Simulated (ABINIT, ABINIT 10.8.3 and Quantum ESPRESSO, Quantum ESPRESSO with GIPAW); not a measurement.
# What the valence ZORA terms do to the shieldings of RbBr in space group Fm-3m

How well do two plane-wave methods agree on the shieldings of RbBr in space group Fm-3m?

Program: ABINIT 10.8.3 and Quantum ESPRESSO with GIPAW. Level of theory: DFT, plane-wave PAW; levels as the steps name them. Results are calculated unless marked as measured.

The database entry behind the starting cell differs from later determinations by our own check (about 0.5 % short), so it need not match the best structure at ambient conditions.

## (1) The starting structure

It takes space group Fm-3m (No. 225, cubic). The conventional cell has a = 6.854 Å, b = 6.854 Å, c = 6.854 Å, α = 90.00°, β = 90.00°, γ = 90.00°. Rb has 6 Br at 3.43 Å nearest. Nearest to Br lie 6 Rb at 3.43 Å. Farther neighbours and most contacts between anions are not listed.

## (2) GIPAW: ground state

The first road is linear response to a uniform field, which keeps the symmetry and yields every site at once.

A patched development version of Quantum ESPRESSO; PAW files made with ld1.x from the pslibrary 1.0.0 recipes.

File scf.in:

```
&control
  calculation = 'scf'
  prefix = 'x'
  outdir = './tmp/'
  pseudo_dir = './'
/
&system
  ibrav = 0
  nat = 2
  ntyp = 2
  ecutwfc = 65
  ecutrho = 390
  nbnd = 15
/
&electrons
  conv_thr = 1.0d-10
  mixing_beta = 0.7
  electron_maxstep = 100
/
ATOMIC_SPECIES
  Rb 85.468 Rb.pbe-spn-kjpaw_psl.1.0.0-gipaw.UPF
  Br 79.904 Br.pbe-dn-kjpaw_psl.1.0.0-gipaw.UPF
CELL_PARAMETERS angstrom
  0.00000000 3.42700000 3.42700000
  3.42700000 0.00000000 3.42700000
  3.42700000 3.42700000 0.00000000
ATOMIC_POSITIONS crystal
  Rb 0.00000000 0.00000000 0.00000000
  Br 0.50000000 0.50000000 0.50000000
K_POINTS automatic
  6 6 6 0 0 0
```

Run with:

```sh
$ mpirun -np 4 pw.x -nk 4 -in scf.in > scf.out
```

Numbers of over 12 decimals in the logs are rounded to 6 here.

What it wrote:

```text
[...]
as large as its charge; the limit is 4.5
     Functions over the limit replaced by smooth ones with the moment of the charge, as mend_augmentation asks: 1
     This moves results (see INPUT_PW). Waves and levels in the save fit builds from 8.0dev_s219 on
     using ibrav=0 with symmetry is DISCOURAGED, use correct ibrav instead

     bravais-lattice index     =            0
     lattice parameter (alat)  =       9.1586  a.u.
     unit-cell volume          =     543.2114 (a.u.)^3
     number of atoms/cell      =            2
     number of atomic types    =            2
     number of electrons       =        26.00
     number of Kohn-Sham states=           15
     kinetic-energy cutoff     =      65.0000  Ry
     charge density cutoff     =     390.0000  Ry
     scf convergence threshold =      1.0E-10
     mixing beta               =       0.7000
     number of iterations used =            8  plain     mixing
     Exchange-correlation= SLA-PW-PBX-PBC
                           (   1   4   3   4   0   0   0)
[...]
Rb                9.00    85.46800     Rb( 1.00)
     Br               17.00    79.90400     Br( 1.00)

     48 Sym. Ops., with inversion, found
[...]
number of k points=    16
[...]
Dense  grid:    70721 G-vectors     FFT dimensions: (  60,  60,  60)

     Smooth grid:    38517 G-vectors     FFT dimensions: (  48,  48,  48)

     Initial potential from superposition of free atoms

     starting charge      25.9771, renormalised to      26.0000
     Starting wfcs are   17 randomized atomic wfcs

     Self-consistent Calculation

     iteration #  1     ecut=    65.00 Ry     beta= 0.70
     Davidson diagonalization with overlap
     ethr =  1.00E-02,  avg # of iterations =  5.1

     Threshold (ethr) on eigenvalues was too large:
     Diagonalizing with lowered threshold

     Davidson diagonalization with overlap
     ethr =  2.19E-04,  avg # of iterations =  2.8

     total energy              =    -691.03753459 Ry
     estimated scf accuracy    <       0.05034653 Ry

     iteration #  2     ecut=    65.00 Ry     beta= 0.70
     Davidson diagonalization with overlap
     ethr =  1.94E-04,  avg # of iterations =  2.8

     total energy              =    -691.05070230 Ry
     estimated scf accuracy    <       0.01106676 Ry

     iteration #  3     ecut=    65.00 Ry     beta= 0.70
[...]
total energy              =    -691.05350205 Ry
     estimated scf accuracy    <       0.00028703 Ry

[...]
total energy              =    -691.05357434 Ry
[...]
total energy              =    -691.05357858 Ry
[...]
total energy              =    -691.05357887 Ry
[...]
iteration #  7     ecut=    65.00 Ry     beta= 0.70
     Davidson diagonalization with overlap
     ethr =  7.56E-11,  avg # of iterations =  2.9

     total energy              =    -691.05357889 Ry
     estimated scf accuracy    <          3.4E-10 Ry

     iteration #  8     ecut=    65.00 Ry     beta= 0.70
     Davidson diagonalization with overlap
     ethr =  1.29E-12,  avg # of iterations =  3.2

     The highest empty levels of an scf can be off by 1 eV or more

     End of self-consistent calculation
     [one-electron energies left out]

     highest occupied, lowest unoccupied level (ev):     1.7435    6.1080

!    total energy              =    -691.05357889 Ry
     total all-electron energy =    -11175.657144 Ry
     estimated scf accuracy    <          5.9E-11 Ry

     The total energy is the sum of the following terms:
     one-electron contribution =    -311.74513978 Ry
     hartree contribution      =     153.18197073 Ry
     xc contribution           =     -49.96652113 Ry
     ewald contribution        =    -156.71931538 Ry
     one-center paw contrib.   =    -325.80457333 Ry

     convergence has been achieved in   8 iterations
[...]
JOB DONE.
```

Run time: 9.4 s. Hardware: 4 MPI ranks of Arm Neoverse V2, shared host; peak memory 0.57 GiB.

## (3) GIPAW: response

File nmr.in:

```
&inputgipaw
  job = 'nmr'
  prefix = 'x'
  tmp_dir = './tmp/'
  restart_mode = 'from_scratch'
  verbosity = 'low'
  q_gipaw = 0.01
  spline_ps = .true.
  conv_threshold = 1.0d-11
  use_nmr_macroscopic_shape = .false.
  pawproj(1) = .true.
  pawproj(2) = .true.
/
```

Run with:

```sh
$ mpirun -np 4 gipaw.x -in nmr.in > nmr.out
```

What it wrote:

```text
[banner, memory and clock lines left out]
[a note of our patched build left out]

     Parallelizing q-star over 1 images

     IMPORTANT: XC functional enforced from input :
     Exchange-correlation= PBE
                           (   1   4   3   4   0   0   0)
     Any further DFT definition will be discarded
     Please, verify this is what you really want

     In Br.pbe-dn-kjpaw_psl.1.0.0-gipaw.UPF the largest augmentation function (projectors 1 and 2, L = 0) is 11.1 times
     as large as its charge; the limit is 4.5
     Functions over the limit replaced by smooth ones with the moment of the charge, as in the saved run: 1

[...]
projs nearly linearly dependent: l=0  n1,n2= 1, 2  s=  0.99581283
[...]
alpha_pv=    116.1379 eV

     spline_ps is .false., expect some extrapolation errors

     q-space interpolation up to    78.00 Rydberg

     GIPAW job: nmr
     NMR macroscopic correction: no
[...]
Computing the magnetic susceptibility     isolve=0    ethr=  0.1000E-10
     Starting from scratch
     k-point #    1 of    16      pool #  1    cpu time:       0.9
[...]
End of magnetic susceptibility calculation

     f-sum rule (1st term):
           -19.5414         -0.0000         -0.0000
            -0.0000        -19.5414         -0.0000
            -0.0000         -0.0000        -19.5414

     f-sum rule (2nd term):
            -0.0828          0.0000          0.0000
             0.0000         -0.0828          0.0000
             0.0000          0.0000         -0.0828

     f-sum rule (should be   -19.6241):
           -19.6242         -0.0000         -0.0000
            -0.0000        -19.6242         -0.0000
            -0.0000         -0.0000        -19.6242

[... susceptibilities left out ...]
     Contributions to the NMR chemical shifts: -------------------------------

     Macroscopic shape contribution in ppm:                    0.00
             0.0000          0.0000          0.0000
             0.0000          0.0000          0.0000
             0.0000          0.0000          0.0000

     Core contribution in ppm:

     Atom  1  Rb  pos: (  0.000000  0.000000  0.000000)  core sigma:        3328.08
     Atom  2  Br  pos: (  0.707107  0.707107  0.707107)  core sigma:        2721.38

     Bare contribution in ppm:

     Atom  1  Rb  pos: (  0.000000  0.000000  0.000000)  bare sigma:         103.38
[...]
Atom  2  Br  pos: (  0.707107  0.707107  0.707107)  bare sigma:         103.01
[...]
Diamagnetic contribution in ppm:

     Atom  1  Rb  pos: (  0.000000  0.000000  0.000000)  dia sigma:         -15.96
[...]
Atom  2  Br  pos: (  0.707107  0.707107  0.707107)  dia sigma:         341.11
[...]
Paramagnetic contribution in ppm:

     Atom  1  Rb  pos: (  0.000000  0.000000  0.000000)  para sigma:       -1140.14
[...]
Atom  2  Br  pos: (  0.707107  0.707107  0.707107)  para sigma:         -64.08
[...]
Paramagnetic US occ-occ contribution in ppm:

     Atom  1  Rb  pos: (  0.000000  0.000000  0.000000)  para_oo sigma:          -0.92
[...]
Atom  2  Br  pos: (  0.707107  0.707107  0.707107)  para_oo sigma:          -0.85
[...]
Paramagnetic US L_R Q_R contribution in ppm:

     Atom  1  Rb  pos: (  0.000000  0.000000  0.000000)  para_lq sigma:         731.29
[...]
Atom  2  Br  pos: (  0.707107  0.707107  0.707107)  para_lq sigma:        -534.63
[...]
Total NMR chemical shifts in ppm: ---------------------------------------
     (adopting the Simpson convention for anisotropy and asymmetry)-----------

     Atom  1  Rb  pos: (  0.000000  0.000000  0.000000)  Total sigma:        3005.72
[...]
Rb      1    anisotropy:     -0.00    eta:    0.0000
[...]
Atom  2  Br  pos: (  0.707107  0.707107  0.707107)  Total sigma:        2565.94
[...]
Br      2    anisotropy:      0.00    eta:    0.0000
[...]
```

Elapsed: 1.7 min, on 4 MPI ranks; peak memory 0.4 GiB.

## (4) Converse method: dipole on Rb1; PBE, zora 0, 18 Ha, 4×4×4 (4 shifts)

A nuclear dipole of one atomic unit is put on one atom. The ground state with the dipole is followed by the k-derivatives of the wave functions, and the induced orbital moment, with its sign turned, is the shielding tensor applied to the dipole's direction; the site's symmetry gives the rest. The dipole breaks time reversal, so the whole zone is sampled. JTH 2.0 datasets hold the cores' Lamb term.

File run.abi:

```
ndtset 2
acell 3*1.0 Angstrom
rprim
  0.00000000 3.42700000 3.42700000
  3.42700000 0.00000000 3.42700000
  3.42700000 3.42700000 0.00000000
natom 2
ntypat 2
znucl 37 35
typat 1 2
xred
  0.00000000 0.00000000 0.00000000
  0.50000000 0.50000000 0.50000000
pseudos "Rb_PBE_JTH.xml, Br_PBE_JTH.xml"
ecut 18
pawecutdg 36
pawovlp -1
kptopt 3
ngkpt 4 4 4
nshiftk 4
shiftk 0.5 0.5 0.5  0.5 0 0  0 0.5 0  0 0 0.5
nband 8
occopt 1
nsym 1
symmorphi 0
istwfk *1
chkprim 0
chksymbreak 0
chksymtnons 0
optforces 0
optstress 0
pawcpxocc 2
usexcnhat 0
paral_atom 0
paral_kgb 0
prtden 0
prteig 0
prtebands 0
prtgsr 0
natnd 1
iatnd 1
atndlist 1 0 0
tolvrs1 1d-11
nstep1 50
rfddk2 1
rfdir2 1 1 1
iscf2 -3
getwfk2 -1
orbmag2 2
tolwfr2 1d-18
nstep2 30
prtwf2 0
```

Run with:

```sh
$ abinit run.abi > log
```

What it wrote:

```text
DATASET    1 : space group P1 (#  1); Bravais aP (primitive triclinic)
[...]
Values of the parameters that define the memory need for DATASET  1.
     intxc =       0    ionmov =       0      iscf =      17    lmnmax =      13
     lnmax =       5     mgfft =      36  mpssoang =       3    mqgrid =    3001
     natom =       2  nloc_mem =       2    nspden =       1   nspinor =       1
    nsppol =       1      nsym =       1    n1xccc =       1    ntypat =       2
    occopt =       1   xclevel =       2
       mpw =        1989          nfft =       46656          nkpt =         256
 PAW method is used; the additional fine FFT grid is defined by:
   mgfftf=        50    nfftf =    125000
[...]
DATASET    2 : space group P1 (#  1); Bravais aP (primitive triclinic)
[...]
Values of the parameters that define the memory need for DATASET  2 (RF).
     intxc =       0      iscf =      -3    lmnmax =      13     lnmax =       5
     mgfft =      36  mpssoang =       3    mqgrid =    3001     natom =       2
  nloc_mem =       2    nspden =       1   nspinor =       1    nsppol =       1
      nsym =       1    n1xccc =       1    ntypat =       2    occopt =       1
   xclevel =       2
      nfft =       46656          nkpt =         256
[...]
acell      1.8897261259E+00  1.8897261259E+00  1.8897261259E+00 Bohr
              amu      8.54678000E+01  7.99040000E+01
         atndlist      1.0000000000E+00  0.0000000000E+00  0.0000000000E+00
[...]
ecut      1.80000000E+01 Hartree
           getwfk1          0
           getwfk2         -1
            iatnd        1    0
             iscf1         17
             iscf2         -3
              ixc     -101130
           jdtset        1    2
     [kpt list left out]
           kptopt           3
         kptrlatt        4   -4    4     -4    4    4     -4   -4    4
[...]
natnd           1
            natom           2
            nband           8
           ndtset           2
            ngfft          36      36      36
          ngfftdg          50      50      50
             nkpt         256
            nstep1         50
            nstep2         30
             nsym           1
           ntypat           2
        nucdipmom      1.0000000000E+00  0.0000000000E+00  0.0000000000E+00
[...]
occ      2.000000  2.000000  2.000000  2.000000  2.000000  2.000000
[...]
optforces           0
        optstress           0
           orbmag1          0
           orbmag2          2
        pawcpxocc           2
        pawecutdg      3.60000000E+01 Hartree
          pawovlp     -1.0000000000E+00
[...]
rfddk1          0
            rfddk2          1
            rprim      0.0000000000E+00  3.4270000000E+00  3.4270000000E+00
[...]
shiftk      5.00000000E-01  5.00000000E-01  5.00000000E-01
          spgroup           1
        symmorphi           0
           tolvrs1     1.00000000E-11
           tolvrs2     0.00000000E+00
           tolwfr1     0.00000000E+00
           tolwfr2     1.00000000E-18
            typat      1  2
        usexcnhat           0
           useylm           1
     [wtk list left out]
[...]
xred      0.0000000000E+00  0.0000000000E+00  0.0000000000E+00
[...]
znucl       37.00000   35.00000
[...]
dimensions: {natom: 2, nkpt: 256, mband: 8, nsppol: 1, nspinor: 1, nspden: 1, mpw: 1989, }
cutoff_energies: {ecut:  18.0, pawecutdg:  36.0, }
electrons: {nelect:   1.60000000E+01, charge:   0.00000000E+00, occopt:   1.00000000E+00, tsmear:   1.00000000E-02, }
[...]
Unit cell volume ucvol=  5.4321144E+02 bohr^3
[...]
Coarse grid specifications (used for wave-functions):
[...]
Fine grid specifications (used for densities):
[...]
1.27415870E+03                                ecore*ucvol(ha*bohr**3)
[...]
solver: {iscf: 17, nstep: 50, nline: 4, wfoptalg: 10, }
tolerances: {tolvrs: 1.00E-11, }
[...]
ETOT  1  -38.081859275495    -3.808E+01 7.509E-02 1.041E+00
 ETOT  2  -38.111518738634    -2.966E-02 1.545E-05 2.372E-01
 ETOT  3  -38.111217398307     3.013E-04 1.596E-06 8.774E-02
 ETOT  4  -38.111573014560    -3.556E-04 2.519E-06 1.098E-02
 ETOT  5  -38.111783301959    -2.103E-04 5.942E-07 3.359E-04
 ETOT  6  -38.111805643562    -2.234E-05 2.213E-08 1.658E-05
 ETOT  7  -38.111806639959    -9.964E-07 6.799E-10 2.763E-06
 ETOT  8  -38.111806755913    -1.160E-07 3.457E-11 4.953E-07
 ETOT  9  -38.111806771743    -1.583E-08 8.871E-12 7.023E-09
 ETOT 10  -38.111806771878    -1.346E-10 3.900E-13 8.504E-10
 ETOT 11  -38.111806771900    -2.273E-11 1.797E-14 6.940E-11
 ETOT 12  -38.111806771901    -5.613E-13 1.216E-15 4.524E-12

 At SCF step   12       nres2   =  4.52E-12 < tolvrs=  1.00E-11 =>converged.
[...]
comment   : Summary of ground state results
[...]
etotal    :  -3.81118068E+01
entropy   :   0.00000000E+00
fermie    :  -1.02189675E-01

[...]
f-sum rule ratio=    1.1383305754E+00
 Expectation of eigenvalue derivatives (hartree) for nkpt= 256  k points:
  (in case of degenerate eigenvalues, averaged derivative)
 [levels by k-point left out]

 Nine components of 2nd-order total energy (hartree) are
 1,2,3: 0th-order hamiltonian combined with 1st-order wavefunctions
     kin0=   2.22170519E+01 eigvalue=   4.80894289E+00  local=  -1.35337642E+01  nclr dpl0=  -2.59506694E-07
 4,5,6: 1st-order hamiltonian combined with 1st and 0th-order wfs
     kin1=  -2.57165933E+01  Hartree=   0.00000000E+00     xc=   0.00000000E+00  nclr dpl1=   2.76489943E-10
 7,8,9: eventually, occupation + non-local contributions
    edocc=   0.00000000E+00     enl0=  -1.65014364E+00   enl1=   1.71858533E+00
 10: eventually, PAW "on-site" Hxc contribution: epaw1=   0.00000000E+00
 1-10 gives the relaxation energy (to be shifted if some occ is /=2.0)
   erelax=  -1.21559213E+01
 11 Contribution from 1st-order change of wavefunctions overlap
 eovl1 =  -1.56917302E-01
  No Ewald or frozen-wf contrib.: the relaxation energy is the total one
 2DEtotal=   -0.1215592126E+02 Ha. Also 2DEtotal=   -0.330779468680E+03 eV
    (  non-var. 2DEtotal :   -1.2155921266E+01 Ha)
[...]
symkpt : not enough symmetry to change the number of k points.

 Initialisation of the first-order wave-functions :
  ireadwf=   0
[...]
solver: {iscf: -3, nstep: 30, nline: 4, wfoptalg: 10, }
tolerances: {tolwfr: 1.00E-18, }
[...]
ETOT 10  -12.155921258365     -1.776E-15 9.943E-19 0.000E+00

 At SCF step   10   max residual=  9.94E-19 < tolwfr=  1.00E-18 =>converged.
[...]
----iterations are completed or convergence reached----
[...]
f-sum rule ratio=    1.1383305749E+00
 Expectation of eigenvalue derivatives (hartree) for nkpt= 256  k points:
  (in case of degenerate eigenvalues, averaged derivative)
 [levels by k-point left out]

 Nine components of 2nd-order total energy (hartree) are
 1,2,3: 0th-order hamiltonian combined with 1st-order wavefunctions
     kin0=   2.22170519E+01 eigvalue=   4.80894288E+00  local=  -1.35337642E+01  nclr dpl0=  -2.59506692E-07
 4,5,6: 1st-order hamiltonian combined with 1st and 0th-order wfs
     kin1=  -2.57165932E+01  Hartree=   0.00000000E+00     xc=   0.00000000E+00  nclr dpl1=   2.76488381E-10
 7,8,9: eventually, occupation + non-local contributions
    edocc=   0.00000000E+00     enl0=  -1.65014364E+00   enl1=   1.71858533E+00
 10: eventually, PAW "on-site" Hxc contribution: epaw1=   0.00000000E+00
 1-10 gives the relaxation energy (to be shifted if some occ is /=2.0)
   erelax=  -1.21559213E+01
 11 Contribution from 1st-order change of wavefunctions overlap
 eovl1 =  -1.56917302E-01
  No Ewald or frozen-wf contrib.: the relaxation energy is the total one
 2DEtotal=   -0.1215592126E+02 Ha. Also 2DEtotal=   -0.330779468537E+03 eV
    (  non-var. 2DEtotal :   -1.2155921260E+01 Ha)
[...]
symkpt : not enough symmetry to change the number of k points.

 Initialisation of the first-order wave-functions :
  ireadwf=   0
[...]
solver: {iscf: -3, nstep: 30, nline: 4, wfoptalg: 10, }
tolerances: {tolwfr: 1.00E-18, }
[...]
ETOT  2  -12.155902723164     -7.910E-03 4.974E-05 0.000E+00
 ETOT  3  -12.155921174570     -1.845E-05 1.117E-07 0.000E+00
 ETOT  4  -12.155921243328     -6.876E-08 8.646E-10 0.000E+00
 ETOT  5  -12.155921243721     -3.926E-10 1.326E-11 0.000E+00
 ETOT  6  -12.155921243725     -3.800E-12 3.430E-13 0.000E+00
 ETOT  7  -12.155921243725     -1.776E-13 6.170E-15 0.000E+00
 ETOT  8  -12.155921243725      8.882E-15 1.827E-16 0.000E+00
 ETOT  9  -12.155921243725     -1.066E-14 3.520E-18 0.000E+00
 ETOT 10  -12.155921243725     -1.066E-14 9.943E-19 0.000E+00

 At SCF step   10   max residual=  9.94E-19 < tolwfr=  1.00E-18 =>converged.
[...]
----iterations are completed or convergence reached----
[...]
f-sum rule ratio=    1.1383305738E+00
 Expectation of eigenvalue derivatives (hartree) for nkpt= 256  k points:
  (in case of degenerate eigenvalues, averaged derivative)
 [levels by k-point left out]

 Nine components of 2nd-order total energy (hartree) are
 1,2,3: 0th-order hamiltonian combined with 1st-order wavefunctions
     kin0=   2.22170519E+01 eigvalue=   4.80894288E+00  local=  -1.35337642E+01  nclr dpl0=  -2.59506694E-07
 4,5,6: 1st-order hamiltonian combined with 1st and 0th-order wfs
     kin1=  -2.57165932E+01  Hartree=   0.00000000E+00     xc=   0.00000000E+00  nclr dpl1=   2.76495261E-10
 7,8,9: eventually, occupation + non-local contributions
    edocc=   0.00000000E+00     enl0=  -1.65014364E+00   enl1=   1.71858534E+00
 10: eventually, PAW "on-site" Hxc contribution: epaw1=   0.00000000E+00
 1-10 gives the relaxation energy (to be shifted if some occ is /=2.0)
   erelax=  -1.21559212E+01
 11 Contribution from 1st-order change of wavefunctions overlap
 eovl1 =  -1.56917302E-01
  No Ewald or frozen-wf contrib.: the relaxation energy is the total one
 2DEtotal=   -0.1215592124E+02 Ha. Also 2DEtotal=   -0.330779468139E+03 eV
    (  non-var. 2DEtotal :   -1.2155921245E+01 Ha)
[...]
Orbital magnetic moment computed with DFPT derivative wavefunctions

 Orbital magnetic moment, Cartesian directions :
 -2.99251617E-03 -1.34193031E-10  3.26275794E-10

 Chern vector, Cartesian directions :
 -1.42111498E-08 -1.91897554E-12  1.71470470E-12

 Orbital magnetic moment, term-by-term breakdown :
     rho(1) CC :  -1.90146580E-03  4.84533888E-12 -1.63061452E-10
    rho(1) VV1 :   6.20433582E-04 -6.98523151E-12  2.71763273E-12
    rho(1) VV2 :  -3.63589352E-05 -6.73614363E-12  6.59039778E-12
     rho(0) NL :   3.62191219E-03 -2.83950987E-11  4.15777719E-10
   <L_R> terms :  -1.99241376E-03 -9.69181809E-11  6.42510849E-11
 <A0.An> terms :   2.34561930E-05 -3.71465358E-15  4.10982469E-16
    Lamb terms :  -3.32807964E-03  0.00000000E+00  0.00000000E+00
 Chern vector, term-by-term breakdown :
  Ch CC :   2.93370123E-06 -1.94908711E-12  1.71697024E-12
 Ch vv1 :  -2.94791238E-06  3.01115713E-14 -2.26555094E-15
 Ch vv2 :  -2.07126025E-21 -1.19764656E-21  4.14947378E-21
[...]
---- first-order wavefunction calculations are completed ----

 respfn : d/dk was computed, but no 2DTE, so no DDB output.

== END DATASET(S) ==

[key lines of the parts left out:]
Total energy DC (eV): -1.52052637553467E+05
```

Along the dipole the shielding is 2992.5 ppm. The Chern vector, which should vanish, has length 1.4e-08.

[end of part 1 of 2]

[Banner, clock, file and dataset-listing lines were taken out of the logs.]

[Logs are printed without paths, hosts, clocks, repeated set-up lines and the standing remarks that a program may print on its own settings, such as how far it seeks lower states.]

[Hosts, paths, dates, database ids (printed as entryN), source tags and the programs' standing remarks are cut or masked in the printed files.]

[This study's Quantum ESPRESSO runs used a patched development version (8.0dev).]
